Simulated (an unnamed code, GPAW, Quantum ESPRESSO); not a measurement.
# Bands by layer and vacuum level of the (100) face of bcc Na (6-atom slab), part 7 of 8

Aim: the bands that angle-resolved photoemission would see on the (100) face of bcc Na (6-atom slab), and the vacuum level.

unnamed code, Quantum ESPRESSO 7.5 and GPAW 26.7.0; DFT, LDA, plane-wave PAW, default files, scalar-relativistic (the session's first sound run).

So far, work function, upper face (eV): step 3 (relaxing the atoms, LDA) 2.79; step 4 (bands by layer, LDA) 2.84; step 6 (Quantum ESPRESSO: planar potential) 2.85; step 9 (the same cell in GPAW, LDA, GPAW) 2.84.

### Step 10. GPAW with atomic orbitals

This step: DFT, LDA, PAW datasets of GPAW, numerical atomic orbitals (LCAO), scalar-relativistic (GPAW 26.7.0).

An atomic-orbital basis pays off in large cells; this run shows what it costs in accuracy.

File run.py:

```python
import json
import numpy as np
from ase import Atoms
from ase.parallel import paropen
from gpaw import GPAW, PW, FermiDirac, Mixer, MixerDif, setup_paths

atoms = Atoms(['Na', 'Na', 'Na', 'Na', 'Na', 'Na'],
              cell=[[4.282, 0.0, 0.0], [0.0, 4.282, 0.0], [0.0, 0.0, 26.705]],
              scaled_positions=[[1.0, 1.0, 0.678467], [0.5, 0.5, 0.609706], [1.0, 1.0, 0.540086], [0.5, 0.5, 0.459914], [1.0, 1.0, 0.390294], [0.5, 0.5, 0.321533]],
              pbc=(True, True, True))
params = dict(mode='lcao',
              xc='LDA',
              kpts={'size': (10, 10, 1), 'gamma': True},
              occupations=FermiDirac(0.05),
              nbands=-14,
              maxiter=200,
              txt='gs.txt',
              basis='dzp',
              h=0.2,
              mixer=Mixer(0.05, 8, 80))
atoms.calc = calc = GPAW(**params)
atoms.get_potential_energy()
ef = calc.get_fermi_level()
nk, ns = len(calc.get_ibz_k_points()), calc.get_number_of_spins()
out = dict(free=atoms.get_potential_energy(force_consistent=True), ef=ef, nel=calc.get_number_of_electrons(), cell=atoms.cell[:], frac=atoms.get_scaled_positions(wrap=False),
           eig=[[calc.get_eigenvalues(k, s) for k in range(nk)] for s in range(ns)], forces=atoms.get_forces(apply_constraint=False))
out['v'] = calc.get_electrostatic_potential().mean(axis=(0, 1))
out['site_potential'] = calc.get_atomic_electrostatic_potentials()
dos = calc.dos(shift_fermi_level=False)
e = ef + np.arange(-30, 12, 0.05)
out['e'], out['dos'] = e - ef, dos.raw_dos(e, width=0.15)
kpts = [[0.5, 0.5, 0.0], [0.475, 0.475, 0.0], [0.45, 0.45, 0.0], [0.425, 0.425, 0.0], ..., [0.5, 0.464286, 0.0]]  # list cut here
bands = calc.fixed_density(kpts=kpts, symmetry='off', txt='bands.txt')
out['band_e'] = [[bands.get_eigenvalues(k, s) for k in range(len(kpts))] for s in range(ns)]
bands.write('bands.gpw', mode='all')
with paropen('out.json', 'w') as f:
    json.dump(out, f, default=lambda a: a.tolist())
```

Started as:

```bash
$ OMP_NUM_THREADS=1 mpirun -n 8 gpaw python run.py > run.log
```

Output:

```text
__  _  _
 | _ |_)|_||  |
 |__||  | ||/\| - 26.7.0

units:  Angstrom and eV
cores:  8
OpenMP: True

Versions:

Paths:

Git-hashes:

OMP_NUM_THREADS: 1

Environment variables:
  GPAW_CPUPY:          False
  GPAW_DEBUG:          False
  GPAW_MPI_BACKEND:    cgpaw
  GPAW_MPI_OPTIONS:    None
  GPAW_NO_C_EXTENSION: False
  GPAW_NO_GPU_MPI:     False
  GPAW_TRACE:          False
  GPAW_USE_GPUS:       False

Input parameters:
  mode=LCAO(),
  basis={'default': 'dzp'},
  h=0.2,
  kpts=MonkhorstPack(size=(10, 10, 1), gamma=True),
  maxiter=200,
  mixer=Pulay(name='pulay', nmaxold=8, beta=0.05, weight=80, sigma=0.015, g_ss=None),
  nbands=-14,
  occupations=Occupations(name='fermi-dirac', width=0.05, fixmagmom=False),
  xc=XC(name='LDA')
    .----------.
   /|          |
  / |          |
 *  |          |
 |  |          |
 |  |          |
 |  |          |
 |  |          |
 |  |          |
 |  |          |
 |  |          |
 |  |          |
 |  |          |
 |  |          |
 Na |   Na     |
 |  |          |
 |  |          |
 |  |          |
 Na |          |
 |  |   Na     |
 |  |          |
 |  |          |
 |  |          |
 Na |          |
 |  |   Na     |
[...]
|  .----------.
 | /          /
 |/          /
 *----------*

Atoms  # Å, Bohr magnetons
|   | symbol |        x |        y |         z |    initial magnetic moments |
|---|--------|----------|----------|-----------|-----------------------------|
| 0 |     Na | 4.282000 | 4.282000 | 18.118461 | ( 0.0000,  0.0000,  0.0000) |
| 1 |     Na | 2.141000 | 2.141000 | 16.282199 | ( 0.0000,  0.0000,  0.0000) |
| 2 |     Na | 4.282000 | 4.282000 | 14.422997 | ( 0.0000,  0.0000,  0.0000) |
| 3 |     Na | 2.141000 | 2.141000 | 12.282003 | ( 0.0000,  0.0000,  0.0000) |
| 4 |     Na | 4.282000 | 4.282000 | 10.422801 | ( 0.0000,  0.0000,  0.0000) |
| 5 |     Na | 2.141000 | 2.141000 |  8.586539 | ( 0.0000,  0.0000,  0.0000) |

Unit cell  # Å
| periodic |        x |        y |         z |   lengths |    angles |
|----------|----------|----------|-----------|-----------|-----------|
|      yes | 4.282000 | 0.000000 |  0.000000 |  4.282000 | 90.000000 |
|      yes | 0.000000 | 4.282000 |  0.000000 |  4.282000 | 90.000000 |
|      yes | 0.000000 | 0.000000 | 26.705000 | 26.705000 | 90.000000 |

Number of symmetries: 8
Symmetry operations  # r_c * U_cc + t_c -> r_c
|   | kind |            matrix            |
|---|------|------------------------------|
| 0 |  E   |  1, 0, 0,  0, 1, 0,  0, 0, 1 |
| 1 |  σ   |  1, 0, 0,  0,-1, 0,  0, 0, 1 |
| 2 |  σ   |  0, 1, 0,  1, 0, 0,  0, 0, 1 |
| 3 |  C4  |  0, 1, 0, -1, 0, 0,  0, 0, 1 |
| 4 |  C4  |  0,-1, 0,  1, 0, 0,  0, 0, 1 |
| 5 |  σ   |  0,-1, 0, -1, 0, 0,  0, 0, 1 |
| 6 |  σ   | -1, 0, 0,  0, 1, 0,  0, 0, 1 |
| 7 |  C2  | -1, 0, 0,  0,-1, 0,  0, 0, 1 |

BZ-sampling:
  Number of BZ points: 100
  Number of IBZ points: 21

  Monkhorst-Pack size: [10, 10, 1]
  Monkhorst-Pack shift: [0.05, 0.05, 0.0]

K-points  # in reciprocal-cell coordinates
|     |                                coordinates |     weight |
|-----|--------------------------------------------|------------|
|   0 | (  0.00000000,   0.00000000,   0.00000000) | 0.01000000 |
|   1 | (  0.10000000,   0.00000000,   0.00000000) | 0.04000000 |
|   2 | (  0.10000000,   0.10000000,   0.00000000) | 0.04000000 |
|   3 | (  0.20000000,   0.00000000,   0.00000000) | 0.04000000 |
|   4 | (  0.20000000,   0.10000000,   0.00000000) | 0.08000000 |
|   5 | (  0.20000000,   0.20000000,   0.00000000) | 0.04000000 |
|   6 | (  0.30000000,   0.00000000,   0.00000000) | 0.04000000 |
|   7 | (  0.30000000,   0.10000000,   0.00000000) | 0.08000000 |
|   8 | (  0.30000000,   0.20000000,   0.00000000) | 0.08000000 |
|   9 | (  0.30000000,   0.30000000,   0.00000000) | 0.04000000 |
| ... |                                            |            |
|  20 | (  0.50000000,   0.50000000,   0.00000000) | 0.01000000 |

basis functions: 102
Spin-components: 1 (collinear spins)
Bands:           35
Projectors:      30
Spin-degeneracy: 2
Datatype:        <class 'complex'>

  Storage: CPU
  Wave functions: 1_199_520 bytes (149_940 per core)

Parallelization:
  kpt:    8
  domain: 1
  band:   1

Density:
  Valence electrons: 42.0
  Components: 1
  Grid points: [ 20  20 132]
  Charge: 0.0  # |e|

Potential:
  Grid points: [ 20  20 132]

species:
  Na:
    name:    Sodium
    Z:       11.0
    valence: 7
    core:    4
    charge:  0.0  # [|e|]
    file:    Na.LDA.gz
    compensation charges:
      type: gauss
      rc: 0.37  # [Å]
      lmax: 2
    cutoffs:
      filter: 2.17  # [Å]
      core: 2.59  # [Å]
    projectors
    | kind |    occ | energy [eV] | rcut [Å] |
    |------|--------|-------------|----------|
    |   3s |  1.000 |      -2.819 |    1.201 |
    |   2p |  6.000 |     -28.826 |    1.217 |
    |   3p |  0.000 |      -0.774 |    1.217 |
    |    s |        |      24.392 |    1.201 |
    |    d |        |       0.000 |    1.238 |

    LCAO basis set for Na:
      Name: dzp
      File: Na.dzp.basis.gz
      Number of radial functions: 7
      Number of spherical harmonics: 17
        l=0, rc=11.4062 Bohr: 3s-sz confined orbital
        l=1, rc=3.6719 Bohr: 2p-sz confined orbital
        l=1, rc=15.9375 Bohr: 3p-sz confined orbital
        l=0, rc=6.9531 Bohr: 3s-dz split-valence wave
        l=1, rc=2.4219 Bohr: 2p-dz split-valence wave
        l=1, rc=10.0469 Bohr: 3p-dz split-valence wave
        l=1, rc=11.4062 Bohr: p-type Gaussian polarization
      Number of RI-basis functions 0

Reference energy: -26392.251266  # eV

eigensolver:
  <gpaw.new.lcao.eigensolver.LCAOEigensolver object at 0x4198001d4a40>
density mixing:
  Pulay-Mixer
  Linear mixing parameters: 0.05
  Old densities: 8
  Fourier metric: weight=80, sigma=0.015

occupation numbers:
  Fermi-Dirac:
    width: 0.0500  # eV

FastPoissonSolver using
    Stencil: 6*3+1=19 point O(h^6) finite-difference Laplacian
    FFT axes: [np.int64(0), np.int64(1), np.int64(2)]
    FST axes: []

xc functional:
  name: None
interpolation: tri-quintic # 5. degree polynomial

    .----------.
   /|          |
  / |          |
 *  |          |
[...]
Na |   Na     |
[...]
Na |          |
 |  |   Na     |
[...]
Na |          |
 |  |   Na     |
 |  |          |
 |  |          |
 |  |          |
 |  |          |
 |  |          |
 |  |          |
 |  |          |
 |  |          |
 |  .----------.
 | /          /
 |/          /
 *----------*

Atoms  # Å, Bohr magnetons
|   | symbol |        x |        y |         z |    initial magnetic moments |
|---|--------|----------|----------|-----------|-----------------------------|
| 0 |     Na | 4.282000 | 4.282000 | 18.118461 | ( 0.0000,  0.0000,  0.0000) |
| 1 |     Na | 2.141000 | 2.141000 | 16.282199 | ( 0.0000,  0.0000,  0.0000) |
| 2 |     Na | 4.282000 | 4.282000 | 14.422997 | ( 0.0000,  0.0000,  0.0000) |
| 3 |     Na | 2.141000 | 2.141000 | 12.282003 | ( 0.0000,  0.0000,  0.0000) |
| 4 |     Na | 4.282000 | 4.282000 | 10.422801 | ( 0.0000,  0.0000,  0.0000) |
| 5 |     Na | 2.141000 | 2.141000 |  8.586539 | ( 0.0000,  0.0000,  0.0000) |

Unit cell  # Å
| periodic |        x |        y |         z |   lengths |    angles |
|----------|----------|----------|-----------|-----------|-----------|
|      yes | 4.282000 | 0.000000 |  0.000000 |  4.282000 | 90.000000 |
|      yes | 0.000000 | 4.282000 |  0.000000 |  4.282000 | 90.000000 |
|      yes | 0.000000 | 0.000000 | 26.705000 | 26.705000 | 90.000000 |

Number of symmetries: 8
Symmetry operations  # r_c * U_cc + t_c -> r_c
|   | kind |            matrix            |
|---|------|------------------------------|
| 0 |  E   |  1, 0, 0,  0, 1, 0,  0, 0, 1 |
| 1 |  σ   |  1, 0, 0,  0,-1, 0,  0, 0, 1 |
| 2 |  σ   |  0, 1, 0,  1, 0, 0,  0, 0, 1 |
| 3 |  C4  |  0, 1, 0, -1, 0, 0,  0, 0, 1 |
| 4 |  C4  |  0,-1, 0,  1, 0, 0,  0, 0, 1 |
| 5 |  σ   |  0,-1, 0, -1, 0, 0,  0, 0, 1 |
| 6 |  σ   | -1, 0, 0,  0, 1, 0,  0, 0, 1 |
| 7 |  C2  | -1, 0, 0,  0,-1, 0,  0, 0, 1 |

BZ-sampling:
  Number of BZ points: 100
  Number of IBZ points: 21

  Monkhorst-Pack size: [10, 10, 1]
  Monkhorst-Pack shift: [0.05, 0.05, 0.0]

K-points  # in reciprocal-cell coordinates
|     |                                coordinates |     weight |
|-----|--------------------------------------------|------------|
|   0 | (  0.00000000,   0.00000000,   0.00000000) | 0.01000000 |
|   1 | (  0.10000000,   0.00000000,   0.00000000) | 0.04000000 |
|   2 | (  0.10000000,   0.10000000,   0.00000000) | 0.04000000 |
|   3 | (  0.20000000,   0.00000000,   0.00000000) | 0.04000000 |
|   4 | (  0.20000000,   0.10000000,   0.00000000) | 0.08000000 |
|   5 | (  0.20000000,   0.20000000,   0.00000000) | 0.04000000 |
|   6 | (  0.30000000,   0.00000000,   0.00000000) | 0.04000000 |
|   7 | (  0.30000000,   0.10000000,   0.00000000) | 0.08000000 |
|   8 | (  0.30000000,   0.20000000,   0.00000000) | 0.08000000 |
|   9 | (  0.30000000,   0.30000000,   0.00000000) | 0.04000000 |
| ... |                                            |            |
|  20 | (  0.50000000,   0.50000000,   0.00000000) | 0.01000000 |

basis functions: 102
Spin-components: 1 (collinear spins)
Bands:           35
Projectors:      30
Spin-degeneracy: 2
Datatype:        <class 'complex'>

  Storage: CPU
  Wave functions: 1_199_520 bytes (149_940 per core)

Parallelization:
  kpt:    8
  domain: 1
  band:   1

Density:
  Valence electrons: 42.0
  Components: 1
  Grid points: [ 20  20 132]
  Charge: 0.0  # |e|

Potential:
  Grid points: [ 20  20 132]

species:
  Na:
    name:    Sodium
    Z:       11.0
    valence: 7
    core:    4
    charge:  0.0  # [|e|]
    file:    Na.LDA.gz
    compensation charges:
      type: gauss
      rc: 0.37  # [Å]
      lmax: 2
    cutoffs:
      filter: 2.17  # [Å]
      core: 2.59  # [Å]
    projectors
    | kind |    occ | energy [eV] | rcut [Å] |
    |------|--------|-------------|----------|
    |   3s |  1.000 |      -2.819 |    1.201 |
    |   2p |  6.000 |     -28.826 |    1.217 |
    |   3p |  0.000 |      -0.774 |    1.217 |
    |    s |        |      24.392 |    1.201 |
    |    d |        |       0.000 |    1.238 |

    LCAO basis set for Na:
      Name: dzp
      File: Na.dzp.basis.gz
      Number of radial functions: 7
      Number of spherical harmonics: 17
        l=0, rc=11.4062 Bohr: 3s-sz confined orbital
        l=1, rc=3.6719 Bohr: 2p-sz confined orbital
        l=1, rc=15.9375 Bohr: 3p-sz confined orbital
        l=0, rc=6.9531 Bohr: 3s-dz split-valence wave
        l=1, rc=2.4219 Bohr: 2p-dz split-valence wave
        l=1, rc=10.0469 Bohr: 3p-dz split-valence wave
        l=1, rc=11.4062 Bohr: p-type Gaussian polarization
      Number of RI-basis functions 0

Reference energy: -26392.251266  # eV

eigensolver:
  <gpaw.new.lcao.eigensolver.LCAOEigensolver object at 0x4197fffaca40>
density mixing:
  Pulay-Mixer
  Linear mixing parameters: 0.05
  Old densities: 8
  Fourier metric: weight=80, sigma=0.015

occupation numbers:
  Fermi-Dirac:
    width: 0.0500  # eV

FastPoissonSolver using
    Stencil: 6*3+1=19 point O(h^6) finite-difference Laplacian
    FFT axes: [np.int64(0), np.int64(1), np.int64(2)]
    FST axes: []

xc functional:
  name: None
interpolation: tri-quintic # 5. degree polynomial

convergence criteria:
- Maximum [total energy] change in last 3 cyles: 0.0005 eV / valence electron
- Maximum integral of absolute [dens]ity change: 0.0001 electrons / valence electron
- Maximum integral of absolute [eigenst]ate change: 4e-08 eV^2 / valence electron
maximum number of iterations: 200

SCF iterations
|iter     |      energy | eigst |  dens |
|---------|-------------|-------|-------|
|iter:   1|   -8.073922 |      c|       |
|iter:   2|   -7.973011 |      c| -1.56 |
|iter:   3|   -7.914857 |      c| -1.68 |
|iter:   4|   -7.887521 |      c| -1.84 |
|iter:   5|   -7.885913 |      c| -2.08 |
|iter:   6|   -7.884654c|      c| -2.27 |
|iter:   7|   -7.884456c|      c| -2.83 |
|iter:   8|   -7.884201c|      c| -2.97 |
|iter:   9|   -7.884188c|      c| -3.68 |
|iter:  10|   -7.884176c|      c| -3.95 |
|iter:  11|   -7.884176c|      c| -4.81c|

Converged in 11 steps
Energy contributions relative to reference atoms: (reference = -26392.251266)

Energy contributions:
  Kinetic:           9.970820
  Coulomb:          -8.882921
  Zero:              0.029153
  External:          0.000000
  Xc:               -8.988884
  Entropy:          -0.024689
  Spinorbit:         0.000000
  ----------------------------
  Free energy:      -7.896521
  Extrapolated:     -7.884176

dipole moment: (-12.145220, -12.145220, 0.000000)  # |e|*Ang

Fermi level: -1.433
Eigenvalues  # (at kpt = [0.000, 0.000, 0.000])
| band index |      eig [eV] | occ [0-2] |
|------------|---------------|-----------|
|          0 |       -26.724 |     2.000 |
|        ... |               |           |
|         14 |       -26.342 |     2.000 |
|         15 |       -26.342 |     2.000 |
|         16 |       -26.338 |     2.000 |
|         17 |       -26.338 |     2.000 |
|         18 |        -4.615 |     2.000 |
|         19 |        -4.065 |     2.000 |
|         20 |        -3.011 |     2.000 |
|         21 |        -1.860 |     2.000 |
|         22 |        -0.709 |     0.000 |
|         23 |         0.438 |     0.000 |
|         24 |         1.531 |     0.000 |
|         25 |         2.637 |     0.000 |
|         26 |         3.170 |     0.000 |
|         27 |         3.170 |     0.000 |
|         28 |         3.654 |     0.000 |
|         29 |         3.654 |     0.000 |
|        ... |               |           |
|         34 |         5.808 |     0.000 |

No gap
No difference between direct/indirect transitions

Forces  # eV/Ang
|        x |       y |        z |
|----------|---------|----------|
|  0.00000 | 0.00000 |  0.03040 |  # Na   0
| -0.00000 | 0.00000 | -0.01958 |  # Na   1
|  0.00000 | 0.00000 | -0.09346 |  # Na   2
|  0.00000 | 0.00000 |  0.09346 |  # Na   3
|  0.00000 | 0.00000 |  0.01958 |  # Na   4
|  0.00000 | 0.00000 | -0.03040 |  # Na   5

  Init:     2.710  # ╸

Max RSS: 433.410  # MiB
```

Hardware: 8 MPI ranks of Arm Neoverse N1, shared host.

This step gave:

| Quantity | Value |
| --- | --- |
| free energy | -7.897 eV |
| Fermi energy | -1.433 eV |
| work function, upper face | 2.830 eV |
| work function, lower face | 2.830 eV |
| DOS at the Fermi level | 3.03 states/eV/cell |

A(k,E), total over k along the path and E. Zero: Fermi level.

Values in eV⁻¹, 12 rows by 16 columns, each cell a mean:
```
3.56 3.40 2.71 3.04 2.76 1.05 0.78 0.98 1.89 1.61 1.41 1.56 1.29 1.63 4.30 3.46
4.42 3.49 3.35 2.50 1.09 0.89 0.92 0.92 1.41 1.92 1.68 1.85 1.87 1.65 2.60 4.51
3.59 2.40 1.56 1.07 0.85 0.97 0.96 0.97 0.99 1.87 1.84 1.77 1.90 1.96 2.11 3.63
0.76 1.46 1.05 0.85 0.96 0.95 0.88 0.92 0.98 1.04 2.14 1.80 2.01 2.66 2.38 0.74
0.16 0.66 1.35 0.94 0.98 0.79 0.66 0.71 0.93 0.98 1.52 2.56 2.20 1.27 0.33 0.16
0.08 0.12 0.61 1.38 1.04 0.84 0.90 0.86 0.93 1.34 0.99 0.36 0.26 0.16 0.10 0.08
0.05 0.06 0.09 0.37 1.06 1.44 1.46 1.47 1.24 0.62 0.15 0.09 0.08 0.07 0.06 0.05
0.03 0.04 0.04 0.07 0.13 0.27 0.42 0.34 0.17 0.09 0.05 0.05 0.04 0.04 0.04 0.03
0.02 0.02 0.03 0.03 0.05 0.06 0.07 0.06 0.05 0.04 0.03 0.03 0.03 0.03 0.03 0.02
0.02 0.02 0.02 0.02 0.03 0.03 0.03 0.03 0.03 0.02 0.02 0.02 0.02 0.02 0.02 0.02
0.01 0.01 0.01 0.02 0.02 0.02 0.02 0.02 0.02 0.02 0.02 0.01 0.01 0.01 0.01 0.01
0.01 0.01 0.01 0.01 0.01 0.01 0.01 0.01 0.01 0.01 0.01 0.01 0.01 0.01 0.01 0.01
```
Columns: k along the path (Å⁻¹) from 0 to 2.50; rows upwards: E (eV) from -7.7 to 2.97.

Peaks of A(k,E) at the labelled points: for each region the eleven nearest the zero at most, each over 6 % of that point's highest, and the highest may be left out; weight and spread sum the levels within three half widths or 0.3 eV, so near peaks share levels. Peaks of the spectral function, the first 40 of 51 rows:

| point | weight on | E (eV) | A (1/eV) | weight near the peak | rms spread of levels (eV) |
| --- | --- | --- | --- | --- | --- |
| M | total | 0.74 | 4.4 | 6 | 0.228 |
| M | total | 1.2 | 7.451 | 8 | 0.357 |
| M | total | 1.72 | 4.75 | 8 | 0.426 |
| M | total | 2.22 | 4.482 | 6 | 0.412 |
| M | total | 2.72 | 4.257 | 4 | 0.254 |
| M | top | 0.76 | 1.216 | 1.868 | 0.213 |
| M | top | 1.2 | 2.525 | 2.601 | 0.345 |
| M | top | 1.72 | 1.69 | 2.748 | 0.418 |
| M | top | 2.22 | 1.489 | 2.113 | 0.421 |
| M | top | 2.74 | 1.551 | 1.38 | 0.254 |
| M | middle | 0.74 | 1.978 | 2.263 | 0.24 |
| M | middle | 1.2 | 2.399 | 2.798 | 0.363 |
| M | middle | 1.72 | 1.37 | 2.502 | 0.442 |
| M | middle | 2.22 | 1.501 | 1.771 | 0.389 |
| M | middle | 2.72 | 1.153 | 1.236 | 0.251 |
| Γ | total | -3.18 | 1.82 | 2 | 0.275 |
| Γ | total | -2.64 | 1.858 | 2 | 0.275 |
| Γ | total | -1.58 | 1.738 | 1 | 0 |
| Γ | total | -0.42 | 1.722 | 1 | 0 |
| Γ | total | 0.72 | 1.719 | 1 | 0 |
| Γ | total | 1.88 | 1.71 | 1 | 0 |
| Γ | total | 2.96 | 1.668 | 1 | 0 |
| Γ | top | -3.16 | 0.507 | 0.696 | 0.266 |
| Γ | top | -2.64 | 0.773 | 0.696 | 0.266 |
| Γ | top | -1.58 | 0.58 | 0.329 | 0 |
| Γ | top | -0.42 | 0.653 | 0.38 | 0 |
| Γ | top | 0.72 | 0.704 | 0.412 | 0 |
| Γ | top | 1.88 | 0.646 | 0.378 | 0 |
| Γ | top | 2.96 | 0.597 | 0.357 | 0 |
| Γ | middle | -3.18 | 0.807 | 0.608 | 0.221 |
| Γ | middle | -2.66 | 0.313 | 0.608 | 0.221 |
| Γ | middle | -1.58 | 0.575 | 0.341 | 0 |
| Γ | middle | -0.42 | 0.406 | 0.236 | 0 |
| Γ | middle | 0.72 | 0.276 | 0.156 | 0 |
| Γ | middle | 1.88 | 0.3 | 0.176 | 0 |
| Γ | middle | 2.96 | 0.218 | 0.128 | 0 |
| X | total | -1.08 | 3.645 | 4 | 0.269 |
| X | total | -0.56 | 3.723 | 4 | 0.269 |
| X | total | 0.48 | 3.467 | 2 | 0 |
| X | total | 1.6 | 3.4 | 2 | 0 |

The planar mean, electrostatic potential oscillates, so the rows of the table below give means over windows of 1.92 Å about each position, cut where the curve ends. Its maxima inside the range that stand out by 2 % of the span (Å: eV): 9.5: 0.475, 11.3: 0.523, 13.4: 1.18, 15.4: 0.523, 17.2: 0.475. Its minima: 8.6: -1.61, 10.4: -1.50, 12.2: -1.41, 14.5: -1.41, 16.3: -1.50, 18.1: -1.61.

From the Fermi level. Planar mean, electrostatic potential against z; means over each step:

| z (Å) | planar mean, electrostatic potential (eV) |
| --- | --- |
| 0.96 | 2.83 |
| 2.88 | 2.83 |
| 4.80 | 2.81 |
| 6.72 | 2.35 |
| 8.64 | -0.314 |
| 10.56 | -0.362 |
| 12.48 | -0.127 |
| 14.40 | -0.189 |
| 16.32 | -0.365 |
| 18.24 | -0.219 |
| 20.16 | 2.47 |
| 22.08 | 2.82 |
| 24.00 | 2.83 |
| 25.92 | 2.83 |

[end of part 7 of 8]

[Logs are printed without paths, hosts, clocks, repeated set-up lines and the standing remarks that a program may print on its own settings, such as how far it seeks lower states.]

[Hosts, paths, dates, database ids (printed as entryN), source tags and the programs' standing remarks are cut or masked in the printed files.]

[Maps of the electrostatic potential energy from the unnamed code leave out the sawtooth potential of an applied field or a dipole correction, so their vacuum need not be flat; work functions include it.]
